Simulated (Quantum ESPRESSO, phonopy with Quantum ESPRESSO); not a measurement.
# CaSe (Fm-3m): a volume series of phonon spectra

Wanted: mode Grüneisen parameters of CaSe and a free-energy fit over volumes.

Experimental results on record:
- heat capacity C_P per formula unit 48.1 J/mol/K near room temperature (given in “High-Throughput Prediction of Finite-Temperature Properties using the Quasi-Harmonic Approximation”, 2016, arXiv:1603.06924)

Calculated with Quantum ESPRESSO 7.5; DFT LDA, scalar-relativistic, plane waves, GBRV ultrasoft pseudopotentials.

Most raw output is cut from this account.

The database entry behind the starting cell differs from later determinations by our own check (0.1 to 0.3 % short, probably kX units), so it need not match the best structure at ambient conditions.

**1. Set-up**

It takes space group Fm-3m (No. 225, cubic). The conventional cell has a = 5.912 Å, b = 5.912 Å, c = 5.912 Å, α = 90.00°, β = 90.00°, γ = 90.00°. Nearest to Ca lie 6 Se at 2.96 Å. Se has 6 Ca at 2.96 Å nearest. Farther neighbours and most contacts between anions are not listed.

**2. A first coarse run**

A cheap single point shows whether the cell is a metal or an insulator and how far it is from rest; that sets the k-mesh and the occupations of what follows.

The input, probe.in:

```
 &control
    calculation='scf',
    prefix='x',
    outdir='./tmp',
    pseudo_dir='./pseudo',
    tprnfor=.true.,
    tstress=.true.,
    verbosity='high',
 /
 &system
    ibrav=0,
    nat=2,
    ntyp=2,
    ecutwfc=30.0,
    ecutrho=180.0,
    occupations='smearing',
    smearing='gaussian',
    degauss=0.01,
 /
 &electrons
    conv_thr=1.0d-07,
    mixing_beta=0.7,
    electron_maxstep=100,
 /
ATOMIC_SPECIES
 Ca     40.0780  Ca.upf
 Se     78.9710  Se.upf
CELL_PARAMETERS angstrom
     0.000000000    2.956000000    2.956000000
     2.956000000    0.000000000    2.956000000
     2.956000000    2.956000000    0.000000000
ATOMIC_POSITIONS crystal
 Ca     0.000000000   0.000000000   0.000000000
 Se     0.500000000   0.500000000   0.500000000
K_POINTS automatic
 6 6 6 0 0 0
```

Run with:

```sh
$ OMP_NUM_THREADS=1 mpirun -n 8 pw.x -nk 8 -in probe.in > probe.out
```

Run time: 2.4 s. Hardware: 8 MPI ranks of Arm Neoverse N1, shared host.

Numbers from this step:

- volume per atom: 25.83 Å³
- pressure: -3.108 GPa
- gap on the k-mesh: 1.867 eV

The start is under -3.1 GPa at this level and looks like an insulator or semiconductor on this mesh.

**3. Relaxation**

The vibrations must be taken about the equilibrium of this functional, not about the starting cell, so the structure is relaxed.

The input, relax.in:

```
 &control
    calculation='vc-relax',
    prefix='x',
    outdir='./tmp',
    pseudo_dir='./pseudo',
    tprnfor=.true.,
    tstress=.true.,
    forc_conv_thr=2.0d-05,
    etot_conv_thr=1.0d-07,
    nstep=40,
 /
 &system
    ibrav=0,
    nat=2,
    ntyp=2,
    ecutwfc=30.0,
    ecutrho=180.0,
    occupations='fixed',
    nbnd=10,
 /
 &electrons
    conv_thr=1.0d-11,
    mixing_beta=0.7,
    electron_maxstep=100,
 /
 &ions
 /
 &cell
    press_conv_thr=0.1,
 /
ATOMIC_SPECIES
 Ca     40.0780  Ca.upf
 Se     78.9710  Se.upf
CELL_PARAMETERS angstrom
     0.000000000    2.956000000    2.956000000
     2.956000000    0.000000000    2.956000000
     2.956000000    2.956000000    0.000000000
ATOMIC_POSITIONS crystal
 Ca     0.000000000   0.000000000   0.000000000
 Se     0.500000000   0.500000000   0.500000000
K_POINTS automatic
 8 8 8 0 0 0
```

Run with:

```sh
$ OMP_NUM_THREADS=1 mpirun -n 8 pw.x -nk 8 -in relax.in > relax.out
```

The job ended after 15 s (8 MPI ranks).

Relaxation path:

```tsv
step	energy less that of the first step (eV)	largest force (eV/Å)	volume (Å³)
1	0.0000	0.0000	51.66
2	-0.0141	0.0000	50.84
3	-0.0276	0.0000	49.63
4	-0.0315	0.0000	48.48
5	-0.0316	0.0000	48.57
6	-0.0316	0.0000	48.57
7	-0.0312	0.0000	48.57
```

```tsv
conventional cell, symmetrised	before	after	change
a (Å)	5.912	5.792	-2.0 %
b (Å)	5.912	5.792	-2.0 %
c (Å)	5.912	5.792	-2.0 %
volume (Å³/atom)	25.83	24.28	-6.0 %
```

The relaxed structure:

```xyz
2
Lattice="0.0000 2.8958 2.8958 2.8958 0.0000 2.8958 2.8958 2.8958 0.0000" Properties=species:S:1:pos:R:3 pbc="T T T"
Ca    0.0000    0.0000    0.0000
Se    2.8958    2.8958    2.8958
```

This step gave:

* volume per atom: 24.28 Å³
* pressure: 0.006000 GPa
* gap on the k-mesh: 1.706 eV

After the last step pw.x solved the final cell once more on a basis chosen for it, which moves the energy without moving the atoms.

**4. Ground state at this cell**

A tight ground state at this cell gives the energy of this member; its pressure is the stress at this cutoff, which can carry an offset from the finite basis.

The input, scf.in:

```
 &control
    calculation='scf',
    prefix='x',
    outdir='./tmp',
    pseudo_dir='./pseudo',
    tprnfor=.true.,
    tstress=.true.,
 /
 &system
    ibrav=0,
    nat=2,
    ntyp=2,
    ecutwfc=30.0,
    ecutrho=180.0,
    occupations='fixed',
    nbnd=10,
 /
 &electrons
    conv_thr=1.0d-12,
    mixing_beta=0.7,
    electron_maxstep=100,
 /
ATOMIC_SPECIES
 Ca     40.0780  Ca.upf
 Se     78.9710  Se.upf
CELL_PARAMETERS angstrom
     0.000000000    2.895780054    2.895780054
     2.895780054    0.000000000    2.895780054
     2.895780054    2.895780054    0.000000000
ATOMIC_POSITIONS crystal
 Ca     0.000000000   0.000000000   0.000000000
 Se     0.500000000   0.500000000   0.500000000
K_POINTS automatic
 8 8 8 0 0 0
```

Run with:

```sh
$ OMP_NUM_THREADS=1 mpirun -n 8 pw.x -nk 8 -in scf.in > scf.out
```

Elapsed: 3.6 s, on 8 MPI ranks.

On a basis chosen for the relaxed cell the pressure is 0.0060 GPa, small enough for phonons.

**5. Born charges and dielectric tensor**

In a polar crystal the Born charges and ε∞ give the long-range dipole term that a finite supercell misses. They are those of this k-mesh and were not tested on a denser one; where the gap is small they converge slowly, and the LO modes with them.

The input, ph.in:

```
phonons
 &inputph
    prefix='x',
    outdir='./tmp',
    fildyn='x.dyn',
    tr2_ph=1.0d-18,
    epsil=.true.,
 /
0.000000000 0.000000000 0.000000000
```

scf.in is that of step 4.

Run with:

```sh
$ OMP_NUM_THREADS=1 mpirun -n 8 ph.x -nk 8 -in ph.in > ph.out
```

Wall time 53 s (8 MPI ranks); 7.1 min of CPU time.

This step gave:

```yaml
gamma_frequencies: -6.53, -6.53, -6.53, 191.8, 191.8, 191.8 cm⁻¹ (negative: imaginary)
gamma_symmetry: T_1u G_15 G_4- I, T_1u G_15 G_4- I, T_1u G_15 G_4- I, T_1u G_15 G_4- I, T_1u G_15 G_4- I, T_1u G_15 G_4- I
```

ε∞:

```
6.08 0.00 0.00
0.00 6.08 0.00
0.00 0.00 6.08
```

Born charge (rows field, columns displacement), before the sum rule (e), principal values of the symmetric part by kind of site:

```tsv
atom	atoms with these values	low	middle	high	mean
Ca1	1	2.35	2.35	2.35	2.35
Se2	1	-2.36	-2.36	-2.36	-2.36
```

In full for Ca1:

```
2.35 0.00 0.00
0.00 2.35 0.00
0.00 0.00 2.35
```

The Born charges sum to zero within 0.0084 e; the rest is removed before use. Acoustic frequencies in this log differ from zero by the error of the sum rule, which ph.x does not impose.

**6. Forces on a displaced cell**

One atom (for the harmonic constants) or a pair of atoms (for the cubic ones) is moved by a few hundredths of an ångström; the forces on all atoms give a column of force constants. The threshold is tight because the forces are small.

System of this step: CaSe. Symmetry: Imm2, No. 44, orthorhombic system. Conventional cell: a = 8.191 Å, b = 11.583 Å, c = 8.191 Å, α = 90.00°, β = 90.00°, γ = 90.00°. Nearest to Ca lie 6 Se at 2.88 to 2.91 Å. Ca has 6 Se at 2.90 Å nearest. Nearest to Ca lie 6 Se at 2.90 Å. Nearest to Se lie 6 Ca at 2.90 Å. Farther neighbours and most contacts between anions are not listed.

The input, disp-00001.in:

```
 &control
    calculation='scf',
    prefix='x',
    outdir='./tmp',
    pseudo_dir='./pseudo',
    tprnfor=.true.,
    disk_io='none',
 /
 &system
    ibrav=0,
    nat=16,
    ntyp=2,
    ecutwfc=30.0,
    ecutrho=180.0,
    occupations='fixed',
    nbnd=66,
 /
 &electrons
    conv_thr=1.0d-11,
    mixing_beta=0.7,
    electron_maxstep=100,
 /
ATOMIC_SPECIES
 Ca     40.0780  Ca.upf
 Se     78.9710  Se.upf
CELL_PARAMETERS angstrom
     0.000000000    5.791560108    5.791560108
     5.791560108    0.000000000    5.791560108
     5.791560108    5.791560108    0.000000000
ATOMIC_POSITIONS crystal
 Ca     0.002441853   0.000000000   0.000000000
 Ca     0.500000000   0.000000000   0.000000000
 Ca     0.000000000   0.500000000   0.000000000
 Ca     0.500000000   0.500000000   0.000000000
 Ca     0.000000000   0.000000000   0.500000000
 Ca     0.500000000   0.000000000   0.500000000
 Ca     0.000000000   0.500000000   0.500000000
 Ca     0.500000000   0.500000000   0.500000000
 Se     0.250000000   0.250000000   0.250000000
 Se     0.750000000   0.250000000   0.250000000
 Se     0.250000000   0.750000000   0.250000000
 Se     0.750000000   0.750000000   0.250000000
 Se     0.250000000   0.250000000   0.750000000
 Se     0.750000000   0.250000000   0.750000000
 Se     0.250000000   0.750000000   0.750000000
 Se     0.750000000   0.750000000   0.750000000
K_POINTS automatic
 3 3 3 0 0 0
```

Run with:

```sh
$ OMP_NUM_THREADS=1 mpirun -n 4 pw.x -nk 4 -in disp-00001.in > disp-00001.out
```

Elapsed: 1.8 min, on 4 MPI ranks.

Numbers from this step:

```yaml
gap_on_the_k_mesh: 1.704 eV
```

Force by atom:

```tsv
atom	x (eV/Å)	y (eV/Å)	z (eV/Å)	size
Ca1	0.000	-0.074	-0.074	0.105
Ca2	0.000	0.018	0.018	0.025
Ca3	0.015	0.000	0.003	0.015
Ca4	-0.015	0.003	0.000	0.015
Ca5	0.015	0.003	0.000	0.015
Ca6	-0.015	0.000	0.003	0.015
Ca7	0.000	-0.011	-0.011	0.016
Ca8	0.000	0.011	0.011	0.015
Se9	0.000	0.000	0.000	0.000
Se10	0.000	0.002	0.002	0.003
Se11	0.000	0.022	0.002	0.022
Se12	0.000	0.002	0.021	0.021
Se13	0.000	0.002	0.022	0.022
Se14	0.000	0.021	0.002	0.021
Se15	0.000	0.002	0.002	0.003
Se16	0.000	0.000	0.000	0.000
```

At this level the gap is 1.70 eV on the k-mesh of the self-consistent run, which can miss the band edges.

**7. A displaced supercell**

disp-00002.in, as its differences from disp-00001.in of step 6:

```diff
@@ -30,3 +30,3 @@
 ATOMIC_POSITIONS crystal
- Ca     0.002441853   0.000000000   0.000000000
+ Ca     0.000000000   0.000000000   0.000000000
  Ca     0.500000000   0.000000000   0.000000000
@@ -38,3 +38,3 @@
  Ca     0.500000000   0.500000000   0.500000000
- Se     0.250000000   0.250000000   0.250000000
+ Se     0.252441853   0.250000000   0.250000000
  Se     0.750000000   0.250000000   0.250000000
```

Run with:

```sh
$ OMP_NUM_THREADS=1 mpirun -n 4 pw.x -nk 4 -in disp-00002.in > disp-00002.out
```

Run time: 1.8 min. Hardware: 4 MPI ranks; 7.3 min of CPU time.

**8. Phonons, V/V0 1**

This step: DFT LDA, scalar-relativistic, plane waves, GBRV ultrasoft pseudopotentials (phonopy with Quantum ESPRESSO 4.10.0 / 7.5).

The job ended after 1.8 min (8 threads).

Numbers from this step:

- point group: m-3m
- highest frequency: 267.4 cm⁻¹
- Debye temperature from the second moment: 308 K
- lowest frequency on the path: 0 cm⁻¹
- zero-point energy: 0.05858 eV/cell
- Γ frequencies: 0, 0, 0, 191.5, 191.5, 191.5 cm⁻¹ (negative: imaginary)

Phonopy, LO-TO term from ph.x's tensors. Phonon branches along the path, in cm⁻¹:

```tsv
point	branch 1	branch 2	branch 3	branch 4	branch 5	branch 6
Γ	0	0	0	192	192	267
halfway	69	69	139	200	200	223
X	83	83	123	198	198	210
halfway	87	98	121	195	201	211
U	99	115	126	185	210	212
jump to K	99	115	126	185	210	212
halfway	79	108	132	163	205	250
Γ	0	0	0	192	192	267
halfway	83	83	114	181	181	265
L	127	127	162	164	164	262
halfway	115	116	144	174	192	238
W	107	107	132	184	209	209
halfway	92	107	119	193	202	211
X	83	83	123	198	198	210
```

Harmonic. Thermo, by row:

```tsv
T (K)	F_vib (meV/atom)	S (J/mol-atom/K)	C_V (J/mol-atom/K)
0	29.29	0	0
50	28.9	2.897	7.109
100	25.31	11.1	16.47
150	17.54	18.65	20.46
200	6.23	24.8	22.24
250	-7.98	29.88	23.15
300	-24.6	34.15	23.68
350	-43.27	37.82	24
400	-63.72	41.04	24.21
450	-85.74	43.9	24.36
500	-109.2	46.48	24.47
550	-133.9	48.81	24.55
600	-159.7	50.95	24.61
650	-186.7	52.92	24.66
700	-214.6	54.75	24.7
750	-243.4	56.46	24.73
800	-273.1	58.05	24.75
850	-303.5	59.56	24.77
900	-334.8	60.97	24.79
950	-366.7	62.31	24.81
1000	-399.3	63.59	24.82
```

The modes has structure finer than the step of the table below, so its rows give means over 10 cm⁻¹, whole bins alone (the curve runs from -10 to 285 cm⁻¹). Peaks (cm⁻¹: height): Ca 112.6: 0.0105, 199.9: 0.0425, 229.6: 0.0186, 238.9: 0.0196, 248.1: 0.0190; Se 121.9: 0.0511, 144.1: 0.0366, 199.9: 0.0152.

Phonopy on the run's constants, 17x17x17 mesh, Gaussian sigma 2.1 cm⁻¹. The modes by wavenumber; means over each step; values in 1/cm⁻¹/cell:

```tsv
wavenumber (cm⁻¹)	Ca	Se
0	1.9e-5	4.1e-5
10	1.4e-6	5.3e-6
20	1.9e-4	3.8e-4
30	2.8e-4	5.8e-4
40	6.7e-4	0.00141
50	0.00103	0.00226
60	0.00164	0.00377
70	0.00269	0.00660
80	0.00533	0.0139
90	0.00863	0.0239
100	0.00948	0.0292
110	0.00956	0.0353
120	0.00759	0.0455
130	0.00390	0.0271
140	0.00508	0.0291
150	0.00341	0.0199
160	0.0106	0.00361
170	0.0243	0.00685
180	0.0306	0.00954
190	0.0329	0.0115
200	0.0391	0.0138
210	0.0270	0.00714
220	0.0165	0.00188
230	0.0153	0.00111
240	0.0151	0.00126
250	0.0151	0.00177
260	0.0127	0.00225
270	0.00127	4.3e-4
280	0	0
```

No LO-TO term. Modes at Γ, with each element's share of the kinetic energy:

```tsv
mode	frequency (cm⁻¹)	symmetry	Ca %	Se %
1	0.0	T1u	34	66
2	0.0	T1u	34	66
3	0.0	T1u	34	66
4	191.5	T1u	66	34
5	191.5	T1u	66	34
6	191.5	T1u	66	34
```

Displacements in mode 4 (191.5 cm⁻¹), the largest set to 1:
```
Ca1  0.00  0.76  1.00
Se2  0.00 -0.39 -0.51
```

No mode is imaginary beyond numerical noise along the path.

The time given is that of the 2 pw.x runs on displaced cells behind this step.

**9. Self-consistent run, V/V0 1.015**

This step: DFT LDA, scalar-relativistic, plane waves, GBRV ultrasoft pseudopotentials (Quantum ESPRESSO 7.5).

System of this step: CaSe. The structure is cubic, space group Fm-3m (No. 225). Conventional cell: a = 5.820 Å, b = 5.820 Å, c = 5.820 Å, α = 90.00°, β = 90.00°, γ = 90.00°. Nearest to Ca lie 6 Se at 2.91 Å. Nearest to Se lie 6 Ca at 2.91 Å. Farther neighbours and most contacts between anions are not listed.

scf.in: that of step 5 with these lines changed.

```diff
@@ -26,5 +26,5 @@
 CELL_PARAMETERS angstrom
-     0.000000000    2.895780054    2.895780054
-     2.895780054    0.000000000    2.895780054
-     2.895780054    2.895780054    0.000000000
+     0.000000000    2.910187157    2.910187157
+     2.910187157    0.000000000    2.910187157
+     2.910187157    2.910187157    0.000000000
 ATOMIC_POSITIONS crystal
```

Run with:

```sh
$ OMP_NUM_THREADS=1 mpirun -n 8 pw.x -nk 8 -in scf.in > scf.out
```

The job ended after 3.7 s (8 MPI ranks; 29 s of CPU time).

At this level the gap is 1.75 eV on the k-mesh of the self-consistent run, which can miss the band edges.

**10. Born charges and dielectric tensor**

ph.in is that of step 5.

scf.in is that of step 9.

Run with:

```sh
$ OMP_NUM_THREADS=1 mpirun -n 8 ph.x -nk 8 -in ph.in > ph.out
```

Wall time 54 s (8 MPI ranks).

ε∞:

```
6.03 0.00 0.00
0.00 6.03 0.00
0.00 0.00 6.03
```

The Born charges sum to zero within 0.0081 e; the rest is removed before use. Acoustic frequencies in this log differ from zero by the error of the sum rule, which ph.x does not impose.

**11. Forces on a displaced cell**

System of this step: CaSe. Symmetry: Imm2, No. 44, orthorhombic system. The conventional cell has a = 8.231 Å, b = 11.641 Å, c = 8.231 Å, α = 90.00°, β = 90.00°, γ = 90.00°. Nearest to Ca lie 6 Se at 2.90 to 2.92 Å. Nearest to Ca lie 6 Se at 2.91 Å. Nearest to Se lie 6 Ca at 2.91 Å. Farther neighbours and most contacts between anions are not listed.

disp-00001.in: that of step 6 with these lines changed.

```diff
@@ -26,7 +26,7 @@
 CELL_PARAMETERS angstrom
-     0.000000000    5.791560108    5.791560108
-     5.791560108    0.000000000    5.791560108
-     5.791560108    5.791560108    0.000000000
+     0.000000000    5.820374314    5.820374314
+     5.820374314    0.000000000    5.820374314
+     5.820374314    5.820374314    0.000000000
 ATOMIC_POSITIONS crystal
- Ca     0.002441853   0.000000000   0.000000000
+ Ca     0.002429764   0.000000000   0.000000000
  Ca     0.500000000   0.000000000   0.000000000
```

Run with:

```sh
$ OMP_NUM_THREADS=1 mpirun -n 4 pw.x -nk 4 -in disp-00001.in > disp-00001.out
```

Wall time 1.7 min (4 MPI ranks); 6.7 min of CPU time.

**12. Phonons, V/V0 1.015**

This step: DFT LDA, scalar-relativistic, plane waves, GBRV ultrasoft pseudopotentials (phonopy with Quantum ESPRESSO 4.10.0 / 7.5).

The job ended after 1.7 min (8 threads).

Phonopy, LO-TO term from ph.x's tensors. The phonon branches at the labelled points (cm⁻¹):

```tsv
point	branch 1	branch 2	branch 3	branch 4	branch 5	branch 6
Γ	0	0	0	186	186	263
halfway	68	68	135	194	194	219
X	83	83	123	191	191	203
halfway	87	97	121	188	195	204
U	97	115	124	178	204	205
jump to K	97	115	124	178	204	205
halfway	78	104	129	157	199	246
Γ	0	0	0	186	186	263
halfway	81	81	112	176	176	261
L	124	124	159	159	159	258
halfway	113	114	142	168	186	233
W	107	107	129	179	202	202
halfway	92	106	119	187	196	204
X	83	83	123	191	191	203
```

No mode is imaginary beyond numerical noise along the path. The highest zone-centre mode (no LO–TO term) moved by -3.1 % for a volume change of +1.5 %.

The time given is that of the 2 pw.x runs on displaced cells behind this step.

**13. Ground state at this cell, V/V0 0.985**

This step: DFT LDA, scalar-relativistic, plane waves, GBRV ultrasoft pseudopotentials (Quantum ESPRESSO 7.5).

System of this step: CaSe. The structure is cubic, space group Fm-3m (No. 225). The conventional cell has a = 5.762 Å, b = 5.762 Å, c = 5.762 Å, α = 90.00°, β = 90.00°, γ = 90.00°. Nearest to Ca lie 6 Se at 2.88 Å. Nearest to Se lie 6 Ca at 2.88 Å. Farther neighbours and most contacts between anions are not listed.

scf.in: that of step 10 with these lines changed.

```diff
@@ -26,5 +26,5 @@
 CELL_PARAMETERS angstrom
-     0.000000000    2.910187157    2.910187157
-     2.910187157    0.000000000    2.910187157
-     2.910187157    2.910187157    0.000000000
+     0.000000000    2.881228150    2.881228150
+     2.881228150    0.000000000    2.881228150
+     2.881228150    2.881228150    0.000000000
 ATOMIC_POSITIONS crystal
```

Run with:

```sh
$ OMP_NUM_THREADS=1 mpirun -n 8 pw.x -nk 8 -in scf.in > scf.out
```

The job ended after 3.6 s (8 MPI ranks).

The run ends at a pressure of 0.90 GPa.

**14. Born charges and dielectric tensor**

ph.in is that of step 10.

scf.in is that of step 13.

Run with:

```sh
$ OMP_NUM_THREADS=1 mpirun -n 8 ph.x -nk 8 -in ph.in > ph.out
```

Elapsed: 54 s, on 8 MPI ranks; 7.1 min of CPU time.

The Born charges sum to zero within 0.0087 e; the rest is removed before use. Acoustic frequencies in this log differ from zero by the error of the sum rule, which ph.x does not impose.

**15. Forces on a displaced cell**

System of this step: CaSe. The structure is orthorhombic, space group Imm2 (No. 44). Conventional cell: a = 8.149 Å, b = 11.525 Å, c = 8.149 Å, α = 90.00°, β = 90.00°, γ = 90.00°. Nearest to Ca lie 6 Se at 2.87 to 2.90 Å. Ca has 6 Se at 2.88 Å nearest. Nearest to Ca lie 6 Se at 2.88 Å. Nearest to Se lie 6 Ca at 2.88 Å. Farther neighbours and most contacts between anions are not listed.

disp-00001.in: that of step 11 with these lines changed.

```diff
@@ -26,7 +26,7 @@
 CELL_PARAMETERS angstrom
-     0.000000000    5.820374314    5.820374314
-     5.820374314    0.000000000    5.820374314
-     5.820374314    5.820374314    0.000000000
+     0.000000000    5.762456300    5.762456300
+     5.762456300    0.000000000    5.762456300
+     5.762456300    5.762456300    0.000000000
 ATOMIC_POSITIONS crystal
- Ca     0.002429764   0.000000000   0.000000000
+ Ca     0.002454185   0.000000000   0.000000000
  Ca     0.500000000   0.000000000   0.000000000
```

Run with:

```sh
$ OMP_NUM_THREADS=1 mpirun -n 4 pw.x -nk 4 -in disp-00001.in > disp-00001.out
```

It took 1.8 min on 4 MPI ranks.

**16. Lattice dynamics at this volume, V/V0 0.985**

This step: DFT LDA, scalar-relativistic, plane waves, GBRV ultrasoft pseudopotentials (phonopy with Quantum ESPRESSO 4.10.0 / 7.5).

Run time: 1.8 min. Hardware: 8 threads.

Phonopy, LO-TO term from ph.x's tensors. The phonon branches at the labelled points (cm⁻¹):

```tsv
point	branch 1	branch 2	branch 3	branch 4	branch 5	branch 6
Γ	0	0	0	198	198	272
halfway	69	69	143	206	206	227
X	83	83	123	205	205	218
halfway	88	98	121	201	208	218
U	100	116	127	191	216	219
jump to K	100	116	127	191	216	219
halfway	79	111	135	168	212	254
Γ	0	0	0	198	198	272
halfway	86	86	116	187	187	270
L	131	131	165	169	169	267
halfway	117	118	147	180	199	243
W	108	108	135	189	216	216
halfway	92	109	119	199	209	218
X	83	83	123	205	205	218
```

No mode is imaginary beyond numerical noise along the path. The highest zone-centre mode (no LO–TO term) moved by +3.2 % for a volume change of -1.5 %.

The time given is that of the 2 pw.x runs on displaced cells behind this step.

(Part 1 of 2 ends here.)

[Logs are printed without paths, hosts, clocks, repeated set-up lines and the standing remarks that a program may print on its own settings, such as how far it seeks lower states.]

[Hosts, paths, dates, database ids (printed as entryN), source tags and the programs' standing remarks are cut or masked in the printed files.]

[A step with changed settings may run another functional than the one named; its input shows which.]

[Of the runs on displaced cells, only some may be shown.]
